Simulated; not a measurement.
# The vacancy V_Al in AlN (F-43m) at charge −1, part 2 of 2

Wanted: the geometry of V_Al at charge −1 in AlN (F-43m), and the states that it brings. We take a cell of 54 host atoms with 1 Al taken out.

Plane-wave PAW DFT, r2SCAN; relaxation and single points of a defect supercell at fixed charge in a uniform background.

So far: Set-up; Geometry, r2SCAN.

## Step 3: Levels and charges at this geometry

Level of this step: plane-wave PAW DFT, r2SCAN; single point of a charged defect supercell on the structure relaxed with r2SCAN; PAW set soft_1.

The relaxed structure is kept and the sampling changed to a 2×2×2 shifted mesh. This run also reports how far each state near the gap is spread, and the spin density at the nuclei.

The sampling is now a 2×2×2 shifted mesh.

Contents of qm1_M2.point/input.yaml:

```yaml
crystal:
  checkpoint: "../qm1_M2.relax.run"
  host: checkpoint
total_charge: -1
basis:
  ecutwfc: 500
  xc_grid: 2
hamiltonian:
  xc: r2scan
  pseudopotentials: { kind: paw, paw: { folder: soft_1 } }
kpoints:
  mp_grid: { grid: [2, 2, 2], shift: [0.5, 0.5, 0.5] }
magnetization:
  spin_polarized: true
  initial_magnetization: 2
  spin_locking: { lock_magnetization: hard }
scf:
  occupations: { method: fermi_dirac, width: 0.01 }
  max_iter: 100
output:
  forces: true
  eigenvalues: true
  charged_corrections:
    epsilon: 4.64
    static_epsilon: 8.51
    defect_position: [0.333333, 0.666667, 0.666667]
  eigenstates: { localisation: true }
  populations: true
  efg: {}
  band_densities: [{ bands: [v1, v1] }, { bands: [c1, c1] }]
  write_density: true
  write_potential: true
  volumetric_format: npy
checkpoint:
  read: "../qm1_M2.relax.run"
  write: "../qm1_M2.point.run"
  compress: false
  write_wavefunctions: false
  write_every: 100000
```

Started as:

```
> dft run input.yaml --threads 4 --pin off --max-ram 7536MiB --backend cpu --events-out ev --progress --plain --runs-dir out
```

Numbers of over 12 decimals in the logs are rounded to 6 here.

Log:

```text
[...]
crystal.checkpoint: the structure is that of <dir>, a `relax` run, at its step 8: its result, under r2scan at a charge of -1 e; 53 atoms read, 0 with a starting moment; crystal.structure_sha256 for this input is
[...]
Crystal: 53 atoms, lattice volume = 563.102 Å³
Basis set: ecut = 500 eV, 14331 PW (Γ), exchange–correlation on 144×144×144 points (8 copies of the dense FFT grid, shifted against one another)
Bands: 161, of which v1, the nominal top of the filled ones, is band 107 counted from 1 (106 counted from 0)
Symmetry: 1 space group operations
[...]
k-points: 4 of 8 (time reversal used)
[...]
Stability of the state it starts from, as read at its close in the collinear treatment: not read, because the mixer in use, unlike msr1, does not test its closes by its own steps (another_mixer); its run was given moments
Starting moments: Σ|m| = 2 μB on 53 of 53 sites; this step starts from the density that it was given
[...]
SCF iter  14: F=-24510.285976 eV  HF=-24510.285976 eV  |F-HF|=9.40e-9  |Δ(HF+E_count)|=   3.58e-8  Δρ=1.25e-6 (↑1.10e-6 ↓1.25e-6)  dr2=1.88e-8  dr2_τ=2.28e-10  dr2_m=9.72e-10  M=2.000 μB ∫|m|=2.277 μB  ethr=4.67e-11  ⟨swp⟩=22.4  Hψ=10893  notcnv=0
SCF 1 converged in 14 iterations: F = -24510.285976 eV  dr2 = 1.88e-8
[...]
this state was not tested for a lower state beside it, because the mixer in use, unlike msr1, does not test its closes by its own steps (another_mixer; see scf.mixing.algorithm and scf.lower_state_search)
SCF converged after 14 iterations
Magnetization: 2.0000 μB (108.0000 up, 106.0000 down)
Absolute magnetization: 2.2806 μB (∫|ρ↑−ρ↓|, with the PAW one-centre terms)
[...]
Per-site moments (μB) at R_I (Å): [(-7.324876344538902e-7, 0.778718), (-0.000541864, 0.780529), (7.196373149852648e-6, 0.779250), [... 50 left out ...]
Free energy (F): -24510.285976 eV
[...]
Internal energy: -24510.285976 eV  (E = F + TS)
E sigma→0 (E₀):  -24510.285976 eV
Entropy (-TS):   -0.000000 eV (-0.000 meV/atom)
Fermi energy:    7.819625 (↑ 8.880433, ↓ 7.819625) eV
[...]
--- Forces (eV/Å), atoms counted from 1 ---
  atom   1  Al     0.09787159     0.00939100     0.00683430
  atom   2  N     -0.09711611    -0.05190355    -0.05176365
  [... 10 atoms left out ...]
  atom  13  Al    -0.06526730    -0.28176369     0.00452809
  [... 4 atoms left out ...]
  atom  18  N     -0.03851091     0.07078910     0.06934668
  [... 4 atoms left out ...]
  atom  23  Al     0.35598965    -0.58242330     0.36192232
  [... 1 atom left out ...]
  atom  25  Al    -0.27548254    -0.06930078     0.00764884
  [... 4 atoms left out ...]
  atom  30  N      0.06874606    -0.03989568     0.07446552
  atom  31  Al     0.36059618     0.36236778    -0.58366784
  [... 2 atoms left out ...]
  atom  34  N      0.06910227     0.07326659    -0.03923499
  atom  35  N     -0.10325013    -0.10505435    -0.10360081
  [... 10 atoms left out ...]
  atom  46  Al     0.00136403    -0.06093516    -0.28561415
  [... 5 atoms left out ...]
  atom  52  Al    -0.57966674     0.36139468     0.36282828
  [... 1 atom left out ...]
  max |Σ_I F_I| component: 7.77e-3 eV/Å
--- PAW observables at the nuclei: V_zz in 10²¹ V/m², potentials from the cell's mean, atoms counted from 1 ---
  [... 24 lines on atoms farther from the defect left out ...]
  atom  13  Al V_zz =    -1.199909   η = 0.5986   by run symmetry: allowed
            electrostatic potential = -1230.640646 V   contact ρ = 10108.367465 e/Å³   contact ρ_s (e/Å³): all electrons -0.131283, valence -0.128281
  [... 8 lines on atoms farther from the defect left out ...]
  atom  18  N  V_zz =    +5.308964   η = 0.0066   by run symmetry: allowed
[...]
atom  23  Al V_zz =    -2.410137   η = 0.0431   by run symmetry: allowed
[...]
atom  25  Al V_zz =    -1.204194   η = 0.5880   by run symmetry: allowed
[...]
atom  30  N  V_zz =    +5.278268   η = 0.0063   by run symmetry: allowed
[...]
atom  31  Al V_zz =    -2.414503   η = 0.0429   by run symmetry: allowed
[...]
atom  34  N  V_zz =    +5.283893   η = 0.0068   by run symmetry: allowed
[...]
atom  35  N  V_zz =    +1.584970   η = 0.0024   by run symmetry: allowed
[...]
atom  46  Al V_zz =    -1.209859   η = 0.6014   by run symmetry: allowed
[...]
atom  52  Al V_zz =    -2.411715   η = 0.0427   by run symmetry: allowed
[...]
--- Charged-cell corrections in eV (Makov–Payne, q = -1.000 e, ε = 4.640 of the electrons, 8.510 with the ions) ---
[...]
E_corr1          = +0.542727  (monopole, q²α_M/2εL)
  F Makov-Payne    = n/a  (the rows are of the electrons' constant alone; dft place-levels tells what screens the charge)
[...]
--- Band table (eV; the first three rows and the last of 8) ---
[...]
[... further k-points left out ...]
--- Löwdin populations: 53 sites ---
  site symbol       q [e]    m [muB]
     0     Al      1.8977     0.0002
     1      N      6.0531    -0.0007
  [... 10 atoms left out ...]
    12     Al      1.8969    -0.0173
  [... 4 atoms left out ...]
    17      N      5.8840     0.5496
  [... 4 atoms left out ...]
    22     Al      1.8996    -0.0094
  [... 1 atom left out ...]
    24     Al      1.8969    -0.0172
  [... 4 atoms left out ...]
    29      N      5.8850     0.5475
    30     Al      1.8996    -0.0094
  [... 2 atoms left out ...]
    33      N      5.8848     0.5479
    34      N      6.0172     0.2446
  [... 10 atoms left out ...]
    45     Al      1.8970    -0.0172
  [... 5 atoms left out ...]
    51     Al      1.8997    -0.0094
  [... 1 atom left out ...]
  spilling = 0.008233 (of n_electrons = 214.000000)
--- Band densities, each state counted as filled ---
  window                                       electrons  max residual (eV)  cut levels
  bands: [v1, v1]                    1.000000 + 1.000000             2.7e-4           0
  bands: [c1, c1]                    1.000000 + 1.000000             2.4e-4           0
```

Run time: 1.9 min. Hardware: 4 threads of Arm Neoverse V2, shared host; peak memory 2.9 GiB; 7.4 min of CPU time.

Reading the cycles: dr2 is the Hartree energy of the density residual (eV), the measure of convergence; HF is the Harris–Foulkes estimate of the energy, which meets the free energy F at convergence.

Under r2SCAN at a 2×2×2 shifted mesh the largest force component on this structure is 0.58 eV/Å, so it isn't at rest in these settings.

From eigenstates.tsv, first k-point; energies on the run's zero. The participation number counts the atoms that a state is spread over, of 53; bands count from 0.

```tsv
spin	band	energy (eV)	occupation	participation	largest share on	share
down	100	6.067	1.00	25.9	N35	0.10
down	101	6.113	1.00	16.4	N41	0.10
down	102	6.200	1.00	29.7	N35	0.08
down	103	6.200	1.00	29.7	N35	0.08
down	104	6.306	1.00	7.7	N35	0.23
down	105	7.671	1.00	4.0	N35	0.47
down	106	8.313	0.00	3.7	N30	0.39
down	107	8.315	0.00	3.6	N18	0.48
down	108	11.493	0.00	46.4	Al9	0.03
down	109	11.610	0.00	47.5	Al9	0.03
down	110	11.611	0.00	47.5	Al27	0.03
up	102	5.984	1.00	25.3	N35	0.09
up	103	6.130	1.00	27.2	N37	0.06
up	104	6.130	1.00	27.2	N37	0.06
up	105	6.707	1.00	5.2	N18	0.38
up	106	6.708	1.00	5.2	N30	0.32
up	107	6.807	1.00	2.9	N35	0.58
up	108	11.475	0.00	46.4	Al9	0.03
up	109	11.602	0.00	47.4	Al9	0.03
up	110	11.603	0.00	47.4	Al9	0.03
up	111	11.732	0.00	50.4	N37	0.03
up	112	12.343	0.00	44.2	Al15	0.03
```

Under r2SCAN at the first k-point of a 2×2×2 shifted mesh, the highest filled state is spin down, spread over 4 of 53 atoms, and the lowest empty one, 0.64 eV above it, is spin down, spread over 4 of 53 atoms.

Valence electrons by atom (Löwdin), nearest atoms first, with the excess over far atoms of the same element, which can also hold differences between inequivalent host sites (the log counts sites from 0):

```tsv
atom	distance from the centre (Å)	electrons	excess
N35	2.04	6.017	-0.033
N30	2.11	5.885	-0.165
N18	2.11	5.884	-0.166
N34	2.12	5.885	-0.165
Al31	3.04	1.900	0.003
Al52	3.04	1.900	0.003
Al23	3.04	1.900	0.003
Al25	3.08	1.897	0.001
```

The largest moments in the atoms' spheres: N18 0.37, N34 0.37, N30 0.37, N35 0.16, N49 0.05, N41 0.05 μB.

Isotropic hyperfine couplings from the contact spin densities (Fermi contact term with core polarisation, no dipolar part), the largest:

```tsv
atom	isotope	distance from the centre (Å)	contact spin density (e/Å³)	A (MHz)
N18	14N	2.11	0.559	13.4
N34	14N	2.12	0.557	13.3
N30	14N	2.11	0.557	13.3
Al5	27Al	3.09	-0.131	-11.3
Al13	27Al	3.08	-0.131	-11.3
Al50	27Al	3.09	-0.131	-11.3
Al21	27Al	3.09	-0.131	-11.3
Al46	27Al	3.08	-0.131	-11.3
Al25	27Al	3.08	-0.131	-11.3
Al17	27Al	3.11	-0.127	-10.9
```

Spin density in the ac plane at fractional y = 0.667, through the centre, with atoms of Al within 0.45 Å of it.

Values in units of 1e-2 e/Å³, 13 rows by 16 columns, each cell a mean:
```
-0.1 -0.1  0.0  0.0  0.0  0.0  0.0  0.0  0.0  0.0  0.0  0.0  0.0 -0.1 -0.2 -0.1
-0.1  0.2  0.7  0.0  0.0  0.2  0.1  0.2  0.1 -0.1  0.0  0.0  0.0 -0.1 -0.1  0.6
 0.1  3.8  6.5  1.4  0.0  0.8  3.1  1.7  0.3  0.0  0.0  0.4  0.3  0.4 -0.1  0.3
-0.3  1.4  6.3  2.7  0.2  0.0  1.6  3.0  0.5 -0.1  0.0  0.3  0.2  0.3  0.2  0.0
 0.0  0.0  0.7  0.7  0.0 -0.1  0.0  0.3  0.3  0.0  0.0  0.0  0.0  0.0  0.0  0.0
 0.0  0.0  0.0 -0.1  0.0  0.7  1.4  0.6  0.0 -0.1  0.0  0.0  0.0  0.0  0.0  0.0
 0.0  0.0  0.0  0.0  0.0  1.6  6.6  6.0  1.1  0.0  0.0  0.0  0.0  0.0  0.0  0.0
 0.0  0.0  0.0  0.0  0.0  0.0  1.7  3.7  0.6 -0.2  0.0  0.0  0.0  0.0  0.0  0.0
 0.0  0.0  0.0  0.0  0.0  0.0 -0.2  0.3  0.5 -0.1  0.0  0.0  0.0  0.0  0.0  0.0
 0.0  0.0  0.0  0.0  0.0  0.1  0.0  0.0  0.3  0.0 -0.1  0.2  0.1  0.0  0.0  0.0
 0.0  0.0  0.0  0.0  0.0  0.0  0.4  0.4 -0.1 -0.1  0.0  0.7  0.4  0.0  0.0  0.0
 0.0  0.0  0.0  0.0  0.0  0.1  0.3  0.3  0.1  0.0  0.0  0.2  0.3  0.5  0.2  0.0
 0.0  0.0  0.0  0.0  0.0  0.0  0.3  0.4  0.1  0.0  0.0  0.0  0.1  0.6  0.3  0.0
```
Columns run along a (9.3 Å), rows up along c (9.3 Å). Atoms in or near the plane, at fractional coordinates: Al at (0.00, 0.00), Al at (0.00, 0.33), Al at (0.00, 0.67), Al at (0.34, 0.99), Al at (0.33, 0.33), Al at (0.67, 0.00), Al at (0.67, 0.34), Al at (0.66, 0.67).

Electrostatic potential energy in the ac plane at fractional y = 0.667, through the centre, with atoms of Al within 0.45 Å of it. With pseudopotentials it is smooth inside the atoms' cores, unlike the true potential.

Ten even steps from '_' (-7 eV) to '@' (16 eV), each cell a mean:
```
%%++__--****--__**@@==__==**++....####....****++..::
______::**##**--__::..__==****++..__..__..++****++..
==::--++**####**++::..--++**##**++==::::==****##****
**++++**##%%%%%%##**++==************++==++**********
++==--++##%%%%%%%%%%**::--++++====++++::..++**++==++
::==--++##%%@@@@@@@@%%==--==--____..----__::++::____
::..==**##%%@@@@@@@@@@%%**++::__++==..--======....==
@@--..++##%%@@@@@@@@@@@@%%##==__##@@++__==****::..%%
%%++__--##%%%%@@@@@@@@@@%%%%**..::##**__::****==..--
....__--**##%%%%@@@@@@@@%%%%##++::__..__::++****==..
--::::==**####%%%%%%%%%%%%%%##**++==::::==********++
**++==++******####%%%%%%%%####******++==++**********
++==..::++**====++********##++====++++::..++**++====
::==::__--==..__..--++----++==____..----__::++::____
::..--======__::==..::==--++--__====..::======....==
@@--..++**++__==@@%%..--++**==__**@@**__--****::..%%
%%++__--****--..++%%::__++****::..**##....++**==..--
....__--****++--__..____==**##++::__..__..++****==..
--::::==********==::::--++**####**==::::==********++
**++==++************====**************==++**********
++==..::++**++++++**--__--**++====++++::..++**++====
..==::__--++::__..--==__..==--____..----__::++::____
--..--==++==__..--..::====++::__----..--====++....==
@@==..++**++..--@@%%..::****==__**@@**__==****::..%%
```
Columns run along a (9.3 Å; values clipped at the 3rd and 97th percentile), rows up along c (9.3 Å). Atoms in or near the plane, at fractional coordinates: Al at (0.00, 0.00), Al at (0.00, 0.33), Al at (0.00, 0.67), Al at (0.34, 0.99), Al at (0.33, 0.33), Al at (0.67, 0.00), Al at (0.67, 0.34), Al at (0.66, 0.67).

Valence density in the ac plane at fractional y = 0.667, through the centre, with atoms of Al within 0.45 Å of it. It is the smooth field of the valence electrons, not physical close to the nuclei.

Values in e/Å³, 13 rows by 16 columns, each cell a mean:
```
0.1 0.1 0.1 0.1 0.1 0.1 0.1 0.2 0.1 0.1 0.1 0.1 0.2 0.1 0.1 0.1
0.5 0.5 0.2 0.1 0.1 0.3 0.5 0.4 0.2 0.1 0.2 0.5 0.4 0.2 0.1 0.2
0.6 1.0 0.4 0.1 0.0 0.2 0.6 1.0 0.6 0.2 0.2 0.7 1.2 0.7 0.2 0.2
0.3 0.6 0.4 0.1 0.0 0.0 0.2 0.5 0.6 0.3 0.1 0.3 0.8 0.8 0.4 0.1
0.1 0.2 0.2 0.1 0.0 0.0 0.0 0.1 0.2 0.2 0.1 0.1 0.2 0.2 0.2 0.1
0.3 0.3 0.2 0.1 0.0 0.1 0.1 0.1 0.0 0.1 0.2 0.3 0.3 0.1 0.1 0.2
0.5 1.0 0.6 0.2 0.1 0.2 0.4 0.4 0.2 0.1 0.2 0.7 1.0 0.5 0.2 0.2
0.3 0.9 1.0 0.5 0.2 0.2 0.6 1.0 0.6 0.2 0.1 0.5 1.1 0.9 0.4 0.1
0.1 0.3 0.4 0.3 0.1 0.1 0.2 0.5 0.5 0.3 0.1 0.1 0.3 0.4 0.3 0.1
0.2 0.2 0.1 0.1 0.1 0.2 0.2 0.2 0.1 0.1 0.2 0.2 0.2 0.1 0.1 0.1
0.5 0.8 0.4 0.1 0.1 0.3 0.7 0.6 0.2 0.1 0.2 0.6 0.7 0.3 0.1 0.2
0.4 1.1 1.0 0.4 0.2 0.3 0.9 1.2 0.6 0.2 0.2 0.6 1.2 0.8 0.3 0.2
0.1 0.4 0.6 0.4 0.2 0.1 0.3 0.6 0.5 0.2 0.1 0.2 0.5 0.6 0.3 0.1
```
Columns run along a (9.3 Å), rows up along c (9.3 Å). Atoms in or near the plane, at fractional coordinates: Al at (0.00, 0.00), Al at (0.00, 0.33), Al at (0.00, 0.67), Al at (0.34, 0.99), Al at (0.33, 0.33), Al at (0.67, 0.00), Al at (0.67, 0.34), Al at (0.66, 0.67).

From the caveats of place-levels on the r2SCAN run of this state at a 2×2×2 shifted mesh, each cut to its opening words:

- charge −1 (2 μB): its alignment with the host at atomic sites is doubtful: the mean over the far sites moves by +0.1456 eV from their farther parts to their nearer, more than [...]
- charge −1 (2 μB): the host's ions (past the first shell or, of a walk that freed a part, those that it held) aren't shown at rest: they stand up to 0.055 Å off their sites, 0.48 [...]
- charge −1 (2 μB): flagged: stability check not made

## Step 4: Results

| Property | Result |
| --- | --- |
| charge | −1 |
| total moment | 2.00 μB, locked in the input |
| energy gained in the first finished relaxation of this state as set up | 2.53 eV, from the randomly displaced start |
| largest displacement from the ideal sites | 0.22 Å |
| atoms nearest to the centre | N 2.04, N 2.11, N 2.11, N 2.12, Al 3.04, Al 3.04, Al 3.04, Al 3.08, Al 3.08, Al 3.08, Al 3.09, Al 3.09, Al 3.09 Å |
| correction by place-levels, image charge and alignment (r2SCAN) | 0.64 eV |
| highest filled state at the first k-point | spin down, spread over 4 of 53 atoms |
| lowest empty state at the first k-point | 0.64 eV above it, spin down, spread over 4 of 53 atoms |
| largest moment in an atom's sphere | 0.37 μB on N18; 2 others come within a tenth of that |

At charge −1 the cell relaxes by 2.53 eV from its start (a figure that depends in part on that start) in its first finished relaxation; after the last one (r2SCAN) atoms stand up to 0.22 Å from the ideal sites; at the first k-point the highest filled state is spread over 4 of 53 atoms and the lowest empty one lies 0.64 eV above it. place-levels (r2SCAN) holds charge −1 at 2 μB (lowest) and 0 μB (0.59 eV over the lowest), and puts (0/−1) at 1.68 eV and (−1/−2) at 2.43 eV above the valence top, with a gap of 3.92 eV. The energy fell by 2.527 eV from the randomly displaced start; against the sites as typed, N34 ends farthest off, by 0.22 Å. Against a neutral run at the same places, place-levels reads the difference in charge as narrow (1.26 Å where it is widest against the cell, wide from 1.31 Å); the carrier so read can be that of either run. Keep in mind: r2SCAN makes the gap too small and tends to spread out bound carriers; force components of up to 0.58 eV/Å remain in a run at the final settings.

[Logs are printed without paths, hosts, clocks, repeated set-up lines and the standing remarks that a program may print on its own settings, such as how far it seeks lower states.]

[Hosts, paths, dates, database ids (printed as entryN), source tags and the programs' standing remarks are cut or masked in the printed files.]

[A defect's name tells the site on which it was built; relaxed atoms can leave that site.]

[For some hosts the program warned that the k-mesh of the response run may be too coarse for force constants and the static dielectric constant; such warnings are not shown here.]
